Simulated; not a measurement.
# BP (F-43m): I_P, q = 0

One charge state (0) of a substitutional impurity in BP (F-43m), run in a cell of 54 host atoms with 1 P taken out and 1 I put in.

Program: an electronic-structure code. Level of theory: plane-wave PAW DFT, r2SCAN; relaxation and single points of a defect supercell. Results are calculated unless marked as measured.

### Step 1. The starting structure

The cell holds 54 atoms: 27 B, 26 P and 1 I. Its edges and angles: a = 9.623 Å, b = 9.623 Å, c = 9.623 Å, α = 60.0°, β = 60.0°, γ = 60.0°. It derives from BP (space group F-43m). Nearest the centre at fractional (0.250, 0.583, 0.583): I10 at 0.00 Å, B35 at 1.96 Å, B29 at 1.96 Å, B17 at 1.96 Å, B33 at 1.96 Å, P28 at 3.21 Å, P14 at 3.21 Å, P6 at 3.21 Å.

Screening for the image-charge correction: ε∞ = 9.31, ε0 = 9.42, computed on the host (DFPT, PBEsol, on the r2SCAN cell), and a cell off the functional's own equilibrium shifts the ionic part.

The cell's shortest repeat is 9.6 Å.

The run is spin-polarised, with the moment locked to 2 μB.

### Step 2. Relaxation, r2SCAN

Each atom starts 0.05 Å or so off its site in a random direction: a symmetric start keeps its symmetry, and would miss off-centre moves and Jahn–Teller distortions. Forces are taken on a 2×2×2 shifted mesh. The moment is locked at 2 μB to get this spin state; other moments, where tried, are runs of their own.

q0_M2.relax/input.yaml reads:

```yaml
crystal:
  lattice:
    - [0.0, 6.80455623, 6.80455623]
    - [6.80455623, 0.0, 6.80455623]
    - [6.80455623, 6.80455623, 0.0]
  atoms:
    - { symbol: B, position: [0.0, 0.0, 0.0] }
    - { symbol: P, position: [0.25, 0.25, 0.25] }
    - { symbol: B, position: [0.0, 0.0, 0.33333333] }
    - { symbol: P, position: [0.25, 0.25, 0.58333333] }
    - { symbol: B, position: [0.0, 0.0, 0.66666667] }
    - { symbol: P, position: [0.25, 0.25, 0.91666667] }
    - { symbol: B, position: [0.0, 0.33333333, 0.0] }
    - { symbol: P, position: [0.25, 0.58333333, 0.25] }
    - { symbol: B, position: [0.0, 0.33333333, 0.33333333] }
    - { symbol: I, position: [0.25, 0.58333333, 0.58333333] }
    - { symbol: B, position: [0.0, 0.33333333, 0.66666667] }
    - { symbol: P, position: [0.25, 0.58333333, 0.91666667] }
    - { symbol: B, position: [0.0, 0.66666667, 0.0] }
    - { symbol: P, position: [0.25, 0.91666667, 0.25] }
    - { symbol: B, position: [0.0, 0.66666667, 0.33333333] }
    - { symbol: P, position: [0.25, 0.91666667, 0.58333333] }
    - { symbol: B, position: [0.0, 0.66666667, 0.66666667] }
    - { symbol: P, position: [0.25, 0.91666667, 0.91666667] }
    - { symbol: B, position: [0.33333333, 0.0, 0.0] }
    - { symbol: P, position: [0.58333333, 0.25, 0.25] }
    - { symbol: B, position: [0.33333333, 0.0, 0.33333333] }
    - { symbol: P, position: [0.58333333, 0.25, 0.58333333] }
    - { symbol: B, position: [0.33333333, 0.0, 0.66666667] }
    - { symbol: P, position: [0.58333333, 0.25, 0.91666667] }
    - { symbol: B, position: [0.33333333, 0.33333333, 0.0] }
    - { symbol: P, position: [0.58333333, 0.58333333, 0.25] }
    - { symbol: B, position: [0.33333333, 0.33333333, 0.33333333] }
    - { symbol: P, position: [0.58333333, 0.58333333, 0.58333333] }
    - { symbol: B, position: [0.33333333, 0.33333333, 0.66666667] }
    - { symbol: P, position: [0.58333333, 0.58333333, 0.91666667] }
    - { symbol: B, position: [0.33333333, 0.66666667, 0.0] }
    - { symbol: P, position: [0.58333333, 0.91666667, 0.25] }
    - { symbol: B, position: [0.33333333, 0.66666667, 0.33333333] }
    - { symbol: P, position: [0.58333333, 0.91666667, 0.58333333] }
    - { symbol: B, position: [0.33333333, 0.66666667, 0.66666667] }
    - { symbol: P, position: [0.58333333, 0.91666667, 0.91666667] }
    - { symbol: B, position: [0.66666667, 0.0, 0.0] }
    - { symbol: P, position: [0.91666667, 0.25, 0.25] }
    - { symbol: B, position: [0.66666667, 0.0, 0.33333333] }
    - { symbol: P, position: [0.91666667, 0.25, 0.58333333] }
    - { symbol: B, position: [0.66666667, 0.0, 0.66666667] }
    - { symbol: P, position: [0.91666667, 0.25, 0.91666667] }
    - { symbol: B, position: [0.66666667, 0.33333333, 0.0] }
    - { symbol: P, position: [0.91666667, 0.58333333, 0.25] }
    - { symbol: B, position: [0.66666667, 0.33333333, 0.33333333] }
    - { symbol: P, position: [0.91666667, 0.58333333, 0.58333333] }
    - { symbol: B, position: [0.66666667, 0.33333333, 0.66666667] }
    - { symbol: P, position: [0.91666667, 0.58333333, 0.91666667] }
    - { symbol: B, position: [0.66666667, 0.66666667, 0.0] }
    - { symbol: P, position: [0.91666667, 0.91666667, 0.25] }
    - { symbol: B, position: [0.66666667, 0.66666667, 0.33333333] }
    - { symbol: P, position: [0.91666667, 0.91666667, 0.58333333] }
    - { symbol: B, position: [0.66666667, 0.66666667, 0.66666667] }
    - { symbol: P, position: [0.91666667, 0.91666667, 0.91666667] }
  host:
    repeats: [3, 3, 3]
    atoms:
      - { symbol: B, position: [0.0, 0.0, 0.0] }
      - { symbol: P, position: [0.75, 0.75, 0.75] }
basis:
  ecutwfc: 500
  xc_grid: 2
hamiltonian:
  xc: r2scan
  pseudopotentials: { kind: paw, paw: { folder: soft_1 } }
kpoints:
  mp_grid: { grid: [2, 2, 2], shift: [0.5, 0.5, 0.5] }
magnetization:
  spin_polarized: true
  initial_magnetization: 2
  spin_locking: { lock_magnetization: hard }
scf:
  occupations: { method: fixed }
  max_iter: 100
output:
  forces: true
  charged_corrections:
    epsilon: 9.31
    static_epsilon: 9.42
    defect_position: [0.25, 0.583333, 0.583333]
relax:
  f_tol: 0.02
  max_steps: 80
  random_displacement: { amplitude: 0.05, seed: 5883 }
checkpoint:
  write: "../q0_M2.relax.run"
  compress: false
  write_wavefunctions: true
  write_every: 100000
```

Launch:

```
> dft run input.yaml --threads 4 --pin off --max-ram 7536MiB --backend cpu --events-out ev --progress --plain --runs-dir out
```

Numbers of over 12 decimals in the logs are rounded to 6 here.

The log of the run:

```text
[... repeated set-up lines and file paths are left out, and long positions are rounded to six places ...]
Warning: This run holds its total moment fixed (magnetization.spin_locking.lock_magnetization: hard) and mixes its density by anderson or broyden (scf.mixing.algorithm, typed or taken by auto). [...]
Engine: dft, aarch64-unknown-linux-gnu
Pseudopotentials: kind: paw
Pseudopotential: B, paw, valence charge 3, recommended cutoff 500 eV (meta_gga), soft_1/B.paw
Pseudopotential: P, paw, valence charge 5, recommended cutoff 500 eV (meta_gga), soft_1/P.paw
Pseudopotential: I, paw, valence charge 17, recommended cutoff 500 eV (meta_gga), soft_1/I.paw
Functional definition: r2SCAN
  parameter k0 = 0.174
  parameter k1 = 0.065
  parameter a1 = 4.9479
  exchange = r2scan_x(k0 = k0, k1 = k1, a1 = a1)
  correlation = r2scan_c
Crystal: 54 atoms, lattice volume = 630.129 Å³
Basis set: ecut = 500 eV, 16049 PW (Γ), exchange–correlation on 144×144×144 points (8 copies of the dense FFT grid, shifted against one another)
Bands: 169, of which v1, the nominal top of the filled ones, is band 114 counted from 1 (113 counted from 0)
Symmetry: 1 space group operations
k-points: 4 of 8 (time reversal used)
Non-local potential: B, projectors of the file, l = 0: 2, l = 1: 2, l = 2: 1
Non-local potential: P, projectors of the file, l = 0: 2, l = 1: 2, l = 2: 1
Non-local potential: I, projectors of the file, l = 0: 2, l = 1: 2, l = 2: 2, l = 3: 1
PAW form: soft (Blöchl's): semilocal exchange-correlation on the pseudo side does not see the compensation charge
PAW frozen core: B, regenerated for the run's functional (the file was generated under x = pbe(κ = 0.804, μ = 0.219515), c = pbe(β = 0.066725))
PAW frozen core: P, regenerated for the run's functional (the file was generated under x = pbe(κ = 0.804, μ = 0.219515), c = pbe(β = 0.066725))
PAW frozen core: I, regenerated for the run's functional (the file was generated under x = pbe(κ = 0.804, μ = 0.219515), c = pbe(β = 0.066725))
PAW one-centre angular grid: B, 302 points (default); XC on 223 of its mesh's 2233 points in the sphere
PAW one-centre angular grid: P, 302 points (default); XC on 160 Gauss nodes
PAW one-centre angular grid: I, 590 points (default); XC on 160 Gauss nodes
Initial density: superposition of atomic densities (chi_scale 0.1, normalization cell, long waves kept (reshape's long-wave potential 0.26 eV rms))
Starting moments: Σ|m| = 2 μB on 54 of 54 sites
Initial wavefunctions: pseudopotential atomic-orbital guess
Functional: x = r2scan, c = r2scan; τ floored in thin density (d = 2e-4 eV/Å³)
SCF iter   1: F=—  HF=-31526.509149 eV  |F-HF|=—  |Δ(HF+E_count)|=         —  Δρ=4.52e-2 (↑4.44e-2 ↓4.52e-2)  dr2=7.95e1  dr2_τ=1.49e0  dr2_m=5.02e-3  M=2.000 μB ∫|m|=2.000 μB  β_m=1.20  ethr=3.10e-3  ⟨swp⟩=5.8  Hψ=4786  notcnv=0  defer=406
preconditioner: auto → Resta (q_TF=auto, 2.303 Å⁻¹)  ε∞=4.5  [insulator: Δε(μ)=0.036 eV  Ē_g=11.697 eV  n_scr=136 (ndim 8)  ℏωp=21.8 eV  f_vac=0.000  ε∞_Penn≈4.5]
spin=Collinear: Resta preconditioning applied to the charge; magnetization (m = ρ↑ − ρ↓) channel mixes plain (no charge-response kernel on spin).
SCF iter   2: F=—  HF=-31514.770611 eV  |F-HF|=—  |Δ(HF+E_count)|=    1.17e1  Δρ=3.09e-2 (↑3.07e-2 ↓3.09e-2)  dr2=3.47e1  dr2_τ=4.73e-2  dr2_m=7.49e-4  M=2.000 μB ∫|m|=2.002 μB  β_m=1.20  ethr=3.10e-3  ⟨swp⟩=3.1  Hψ=2398  notcnv=0  defer=409  κ⁻¹=1.0e0(r=1)
SCF iter   3: F=—  HF=-31508.042571 eV  |F-HF|=—  |Δ(HF+E_count)|=    6.73e0  Δρ=1.03e-2 (↑1.03e-2 ↓1.01e-2)  dr2=2.72e0  dr2_τ=1.03e-2  dr2_m=8.42e-3  M=2.000 μB ∫|m|=2.014 μB  β_m=1.20  ethr=3.10e-3  ⟨swp⟩=5.9  Hψ=2629  notcnv=0  defer=416  κ⁻¹=4.0e-2(r=2)
SCF iter   4: F=—  HF=-31507.957493 eV  |F-HF|=—  |Δ(HF+E_count)|=   8.51e-2  Δρ=6.67e-3 (↑6.67e-3 ↓6.62e-3)  dr2=1.26e0  dr2_τ=3.55e-3  dr2_m=7.48e-4  M=2.000 μB ∫|m|=2.016 μB  β_m=1.20  ethr=1.19e-3  ⟨swp⟩=2.5  Hψ=1539  notcnv=0  defer=416  κ⁻¹=6.5e-3(r=3)
SCF iter   5: F=—  HF=-31507.916299 eV  |F-HF|=—  |Δ(HF+E_count)|=   4.12e-2  Δρ=1.74e-3 (↑1.64e-3 ↓1.74e-3)  dr2=9.62e-2  dr2_τ=5.15e-4  dr2_m=2.10e-3  M=2.000 μB ∫|m|=2.053 μB  β_m=1.20  ethr=5.52e-4  ⟨swp⟩=4.0  Hψ=1963  notcnv=0  defer=422  κ⁻¹=5.0e-4(r=4)
SCF iter   6: F=—  HF=-31507.928392 eV  |F-HF|=—  |Δ(HF+E_count)|=   1.21e-2  Δρ=1.08e-3 (↑1.08e-3 ↓1.05e-3)  dr2=2.98e-2  dr2_τ=1.34e-4  dr2_m=9.58e-5  M=2.000 μB ∫|m|=2.027 μB  β_m=1.20  ethr=4.22e-5  ⟨swp⟩=4.1  Hψ=1897  notcnv=0  defer=424  κ⁻¹=2.1e-4(r=5)
SCF iter   7: F=—  HF=-31507.930539 eV  |F-HF|=—  |Δ(HF+E_count)|=   2.15e-3  Δρ=3.98e-4 (↑3.75e-4 ↓3.98e-4)  dr2=3.14e-3  dr2_τ=4.25e-5  dr2_m=6.96e-5  M=2.000 μB ∫|m|=2.021 μB  β_m=1.20  ethr=1.31e-5  ⟨swp⟩=3.9  Hψ=1890  notcnv=0  defer=424  κ⁻¹=5.3e-5(r=6)
SCF iter   8: F=—  HF=-31507.931293 eV  |F-HF|=—  |Δ(HF+E_count)|=   7.54e-4  Δρ=2.23e-4 (↑2.13e-4 ↓2.23e-4)  dr2=7.42e-4  dr2_τ=1.14e-5  dr2_m=1.01e-5  M=2.000 μB ∫|m|=2.023 μB  β_m=1.20  ethr=1.38e-6  ⟨swp⟩=2.1  Hψ=2241  notcnv=0  defer=424  κ⁻¹=1.4e-5(r=7)
SCF iter   9: F=—  HF=-31507.931583 eV  |F-HF|=—  |Δ(HF+E_count)|=   2.91e-4  Δρ=1.20e-4 (↑1.20e-4 ↓1.20e-4)  dr2=2.55e-4  dr2_τ=2.94e-6  dr2_m=2.42e-6  M=2.000 μB ∫|m|=2.024 μB  β_m=1.20  ethr=3.26e-7  ⟨swp⟩=2.9  Hψ=1850  notcnv=0  defer=424  κ⁻¹=1.9e-6(r=8)
SCF iter  10: F=—  HF=-31507.931683 eV  |F-HF|=—  |Δ(HF+E_count)|=   9.96e-5  Δρ=5.12e-5 (↑4.86e-5 ↓5.12e-5)  dr2=3.39e-5  dr2_τ=3.90e-7  dr2_m=1.51e-6  M=2.000 μB ∫|m|=2.023 μB  β_m=1.20  ethr=1.12e-7  ⟨swp⟩=2.5  Hψ=1849  notcnv=0  defer=424  κ⁻¹=9.7e-7(r=8)
SCF iter  11: F=—  HF=-31507.931708 eV  |F-HF|=—  |Δ(HF+E_count)|=   2.45e-5  Δρ=2.18e-5 (↑2.15e-5 ↓2.18e-5)  dr2=8.01e-6  dr2_τ=4.59e-8  dr2_m=4.01e-7  M=2.000 μB ∫|m|=2.024 μB  β_m=1.20  ethr=4.39e-9  ⟨swp⟩=5.9  Hψ=4196  notcnv=0  κ⁻¹=3.9e-6(r=8)
SCF iter  12: F=—  HF=-31507.931711 eV  |F-HF|=—  |Δ(HF+E_count)|=   3.78e-6  Δρ=1.15e-5 (↑1.15e-5 ↓1.12e-5)  dr2=2.60e-6  dr2_τ=1.21e-8  dr2_m=1.02e-7  M=2.000 μB ∫|m|=2.024 μB  β_m=1.20  ethr=3.51e-9  ⟨swp⟩=4.9  Hψ=4055  notcnv=0  κ⁻¹=1.1e-6(r=8)
SCF iter  13: F=-31507.931712 eV  HF=-31507.931712 eV  |F-HF|=3.10e-7  |Δ(HF+E_count)|=   5.20e-7  Δρ=5.03e-6 (↑4.90e-6 ↓5.03e-6)  dr2=5.08e-7  dr2_τ=3.33e-9  dr2_m=2.06e-8  M=2.000 μB ∫|m|=2.024 μB  ethr=1.14e-9  ⟨swp⟩=4.5  Hψ=3830  notcnv=0
SCF 1 converged in 13 iterations: F = -31507.931712 eV  dr2 = 5.08e-7
  greatest PAW one-centre occupation: 0.999 electrons in one spin orbital (limit 2), on the I atom at site 9 (counted from 0), in its partial waves of l = 2
[...]
relax step   4: F+E_penalty+E_count = -31511.83806986 eV  Δ(F+E_penalty+E_count) = -7.034e-2 eV  max|allowed force component| = 4.176e-1 eV/Å  Δτ_max = 0.1949 Å  (9 SCF iters, dr2 threshold 9.31e-5 eV, accepted)
relax step   5: F+E_penalty+E_count = -31511.87640862 eV  Δ(F+E_penalty+E_count) = -3.834e-2 eV  max|allowed force component| = 1.307e-1 eV/Å  Δτ_max = 0.0345 Å  (10 SCF iters, dr2 threshold 4.03e-5 eV, accepted)
relax step   6: F+E_penalty+E_count = -31511.88212786 eV  Δ(F+E_penalty+E_count) = -5.719e-3 eV  max|allowed force component| = 1.496e-1 eV/Å  Δτ_max = 0.0154 Å  (10 SCF iters, dr2 threshold 1.67e-6 eV, accepted)
relax step   7: F+E_penalty+E_count = -31511.81048136 eV  Δ(F+E_penalty+E_count) = +7.165e-2 eV  max|allowed force component| = 6.291e-1 eV/Å  Δτ_max = 0.0813 Å  (10 SCF iters, dr2 threshold 2.19e-6 eV, rejected (line search))
relax step   8: F+E_penalty+E_count = -31511.88602030 eV  Δ(F+E_penalty+E_count) = -3.892e-3 eV  max|allowed force component| = 1.142e-1 eV/Å  Δτ_max = 0.0146 Å  (12 SCF iters, accepted)
relax step   9: F+E_penalty+E_count = -31511.88828137 eV  Δ(F+E_penalty+E_count) = -2.261e-3 eV  max|allowed force component| = 9.331e-2 eV/Å  Δτ_max = 0.0187 Å  (7 SCF iters, dr2 threshold 7.60e-6 eV, accepted)
relax step  10: F+E_penalty+E_count = -31511.88960698 eV  Δ(F+E_penalty+E_count) = -1.326e-3 eV  max|allowed force component| = 6.846e-2 eV/Å  Δτ_max = 0.0025 Å  (5 SCF iters, dr2 threshold 5.07e-6 eV, accepted)
relax step  11: F+E_penalty+E_count = -31511.89078190 eV  Δ(F+E_penalty+E_count) = -1.175e-3 eV  max|allowed force component| = 1.623e-2 eV/Å  Δτ_max = 0.0056 Å  (7 SCF iters, dr2 threshold 2.52e-6 eV, accepted)
iter 1 solved again at ethr=7.99e-11 eV; its pass at ethr=3.10e-3 eV (dr2=1.82e-7 eV) is discarded
SCF iter   1: F=—  HF=-31511.890782 eV  |F-HF|=—  |Δ(HF+E_count)|=         —  Δρ=3.08e-6 (↑3.08e-6 ↓3.01e-6)  dr2=1.82e-7  dr2_τ=5.84e-10  dr2_m=1.10e-9  M=2.000 μB ∫|m|=2.066 μB  β_m=1.20  ethr=7.99e-11  ⟨swp⟩=1.0  Hψ=3176  notcnv=0  defer=423
SCF iter   2: F=-31511.890782 eV  HF=-31511.890782 eV  |F-HF|=3.49e-8  |Δ(HF+E_count)|=   2.62e-8  Δρ=2.28e-6 (↑2.27e-6 ↓2.28e-6)  dr2=9.57e-8  dr2_τ=2.89e-10  dr2_m=6.92e-11  M=2.000 μB ∫|m|=2.066 μB  ethr=4.39e-11  ⟨swp⟩=2.2  Hψ=3274  notcnv=0
SCF 12 converged in 2 iterations: F = -31511.890782 eV  dr2 = 9.57e-8
relax step  12: F+E_penalty+E_count = -31511.89078193 eV  Δ(F+E_penalty+E_count) = -2.662e-8 eV  max|allowed force component| = 1.625e-2 eV/Å  Δτ_max = 0.0000 Å  (2 SCF iters, accepted)
NSCF: frozen V_eff on 4 k-points
the band table was solved once a step of the walk had ended and its energy, with any forces and stress, was formed, with the checks that follow a solve (8118 applications of the Hamiltonian). They found nothing against the state; [...]
iter 1 solved again at ethr=4.17e-11 eV; its pass at ethr=3.10e-3 eV (dr2=9.52e-8 eV) is discarded
SCF iter   1: F=—  HF=-31511.890782 eV  |F-HF|=—  |Δ(HF+E_count)|=         —  Δρ=2.28e-6 (↑2.27e-6 ↓2.28e-6)  dr2=9.51e-8  dr2_τ=2.89e-10  dr2_m=7.11e-11  M=2.000 μB ∫|m|=2.066 μB  β_m=1.20  ethr=4.17e-11  ⟨swp⟩=1.0  Hψ=3776  notcnv=0
SCF iter   2: F=-31511.890782 eV  HF=-31511.890782 eV  |F-HF|=2.65e-8  |Δ(HF+E_count)|=   1.87e-8  Δρ=1.74e-6 (↑1.73e-6 ↓1.74e-6)  dr2=5.31e-8  dr2_τ=1.63e-10  dr2_m=2.25e-11  M=2.000 μB ∫|m|=2.066 μB  ethr=4.17e-11  ⟨swp⟩=3.4  Hψ=3171  notcnv=0
SCF 13 converged in 2 iterations: F = -31511.890782 eV  dr2 = 5.31e-8
NSCF: frozen V_eff on 4 k-points
the band table was solved once a step of the walk had ended and its energy, with any forces and stress, was formed, with the checks that follow a solve (5043 applications of the Hamiltonian). They found nothing against the state; [...]
SCF converged after 2 iterations
Stability not checked: this state was not tested for a lower state beside it, because the mixer in use, unlike msr1, does not test its closes by its own steps (another_mixer; see scf.mixing.algorithm and scf.lower_state_search)
Magnetization: 2.0000 μB (115.0000 up, 113.0000 down)
Absolute magnetization: 2.0693 μB (∫|ρ↑−ρ↓|, with the PAW one-centre terms)
Spin contamination: 0.0076 ħ² per cell (⟨S²⟩ above its minimum at these occupations)
Per-site moments (μB) at R_I (Å): [(0.00455407, 0.808287), (0.00358519, 0.810468), (0.0093634, 0.809502), [... 51 left out ...]
Free energy (F): -31511.890782 eV
Harris-Foulkes:  -31511.890782 eV  (|F-HF|=2.65e-8)
Internal energy: -31511.890782 eV  (E = F + TS)
E sigma→0 (E₀):  -31511.890782 eV
Fermi energy:    11.175188 (↑ 11.242021, ↓ 9.302242) eV
--- Per-component energies (eV) ---
  E_band       = 204.753816
  E_kinetic    = 3369.643461
  E_local      = -3960.207234  (includes V_loc(G=0)·N_el)
  E_nonlocal   = 1135.651306
  E_hartree    = 1567.815879
  E_xc         = -2781.067519
  E_vxc        = -3006.942487  (∫ρ·V_xc dr)
  E_paw        = -21670.346285  (= ΣΔE_a)
  E_vpaw       = -606.749274  (= ΣTr[D̂ρ^β])
  E_aug_tail   = -0.000662  (compensation charges beyond the density's cutoff)
  E_vtau       = 137.728153  (kinetic-family band-sum trace: ∫τ·v_τ [+ j·A + Jᵃ·Aᵃ] dr)
  E_ewald      = -9170.592981
  E_core_change = -2.786748  (= ΣΔE_core)
  E_smearing   = -0.000000  (= −TS)
  E_closure    = 0.000000  (closes the sum)
  Σ components = -31511.890782   (vs F -31511.890782, Δ=0.00e0)
--- Forces (eV/Å), atoms counted from 1 ---
  atom   1  B     -0.00154027     0.00562897    -0.00262755
  atom   2  P      0.00914615    -0.01103779     0.00397910
  [... 5 atoms left out ...]
  atom   8  P      0.00239073     0.00712130     0.00525453
  [... 1 atom left out ...]
  atom  10  I     -0.00120702     0.00735517    -0.00265057
  [... 3 atoms left out ...]
  atom  14  P      0.00510368     0.00522659     0.00927695
  [... 1 atom left out ...]
  atom  16  P      0.00586991    -0.01053191     0.00395442
  atom  17  B      0.00678112    -0.00187955    -0.00341396
  [... 4 atoms left out ...]
  atom  22  P     -0.00230777    -0.01056923    -0.00995559
  [... 3 atoms left out ...]
  atom  26  P      0.00302288    -0.00227719     0.00007746
  [... 2 atoms left out ...]
  atom  29  B     -0.01186604     0.00455364    -0.01297718
  [... 3 atoms left out ...]
  atom  33  B     -0.00665132    -0.00139111     0.00426067
  [... 1 atom left out ...]
  atom  35  B     -0.00156751    -0.01632193    -0.00154318
  [... 19 atoms left out ...]
  max |Σ_I F_I| component: 3.67e-3 eV/Å
--- Band table (eV; the first three rows and the last of 8) ---
  k-point 0 ↑: bands = ["-38.5570", "-38.5570", "-38.4829", "-38.4829", [... 161 left out ...] "16.0806", "16.0817", "16.9804", "16.9813"]
  k-point 1 ↑: bands = ["-38.5570", "-38.5570", "-38.4829", "-38.4829", [... 161 left out ...] "15.9733", "16.0515", "16.1482", "16.1876"]
  [... further k-points left out ...]
--- Relaxed structure (12 steps of the walk, 11 accepted, 0 SCFs on fresh bases) ---
  F+E_penalty+E_count = -31511.89078193 eV   max|allowed force component| = 1.625e-2 eV/Å
  atoms:
    - { symbol: B, position: [0.000391, -0.000469, -0.000152] }
    - { symbol: P, position: [0.250685, 0.249227, 0.249750] }
    [... 5 atoms left out ...]
    - { symbol: P, position: [0.250461, 0.582692, 0.245548] }
    [... 1 atom left out ...]
    - { symbol: I, position: [0.246884, 0.579411, 0.579394] }
    [... 3 atoms left out ...]
    - { symbol: P, position: [0.250370, 0.920364, 0.245939] }
    [... 1 atom left out ...]
    - { symbol: P, position: [0.251061, 0.919228, 0.583565] }
    - { symbol: B, position: [-0.035332, 0.677942, 0.678268] }
    [... 4 atoms left out ...]
    - { symbol: P, position: [0.588245, 0.245706, 0.582925] }
    [... 3 atoms left out ...]
    - { symbol: P, position: [0.588174, 0.582555, 0.245964] }
    [... 2 atoms left out ...]
    - { symbol: B, position: [0.345734, 0.297247, 0.678252] }
    [... 3 atoms left out ...]
    - { symbol: B, position: [0.345746, 0.677956, 0.297190] }
    [... 1 atom left out ...]
    - { symbol: B, position: [0.351249, 0.683145, 0.683759] }
    [... 19 atoms left out ...]
```

Elapsed: 14 min, on 4 threads of Arm Neoverse V1, shared host; peak memory 3.7 GiB.

Relaxation path:

| step | energy less that of the first step (eV) | largest force component (eV/Å) |
| --- | --- | --- |
| 1 | 0.0000 | 4.0293 |
| 2 | -3.1891 | 1.4157 |
| 3 | -3.8360 | 0.8682 |
| 4 | -3.9064 | 0.4176 |
| 5 | -3.9447 | 0.1307 |
| 6 | -3.9504 | 0.1496 |
| 7 | -3.8788 | 0.6291 |
| 8 | -3.9543 | 0.1142 |
| 9 | -3.9566 | 0.0933 |
| 10 | -3.9579 | 0.0685 |
| 11 | -3.9591 | 0.0162 |
| 12 | -3.9591 | 0.0162 |

Relaxation step 7 was tried and not accepted.

The atoms that moved most (Å, from the sites as typed, ahead of the random displacement, the mean shift of all atoms taken out):

| atom | dx | dy | dz | length |
| --- | --- | --- | --- | --- |
| B35 | 0.234 | 0.236 | 0.234 | 0.407 |
| B17 | 0.161 | -0.164 | -0.164 | 0.282 |
| B33 | -0.164 | -0.164 | 0.161 | 0.282 |
| B29 | -0.161 | 0.161 | -0.161 | 0.279 |
| I10 | -0.048 | -0.050 | -0.048 | 0.084 |
| P46 | -0.001 | -0.029 | -0.029 | 0.041 |
| P8 | -0.029 | -0.029 | -0.001 | 0.041 |
| P4 | -0.028 | -0.001 | -0.028 | 0.040 |

The largest force component ends at 0.0162 eV/Å, within the tolerance of 0.02 eV/Å. The energy fell by 3.96 eV, counted from the randomly displaced start.

Neighbours of I10 at the end:

| atom | distance (Å) |
| --- | --- |
| B29 | 2.218 |
| B33 | 2.219 |
| B17 | 2.219 |
| B35 | 2.455 |
| P8 | 3.180 |
| P46 | 3.180 |
| P4 | 3.180 |
| P14 | 3.246 |
| P52 | 3.246 |
| P26 | 3.248 |
| P48 | 3.248 |
| P22 | 3.249 |
| P6 | 3.249 |

[end of part 1 of 2]

[Logs are printed without paths, hosts, clocks, repeated set-up lines and the standing remarks that a program may print on its own settings, such as how far it seeks lower states.]

[Hosts, paths, dates, database ids (printed as entryN), source tags and the programs' standing remarks are cut or masked in the printed files.]

[A defect's name tells the site on which it was built; relaxed atoms can leave that site.]

[For some hosts the program warned that the k-mesh of the response run may be too coarse for force constants and the static dielectric constant; such warnings are not shown here.]
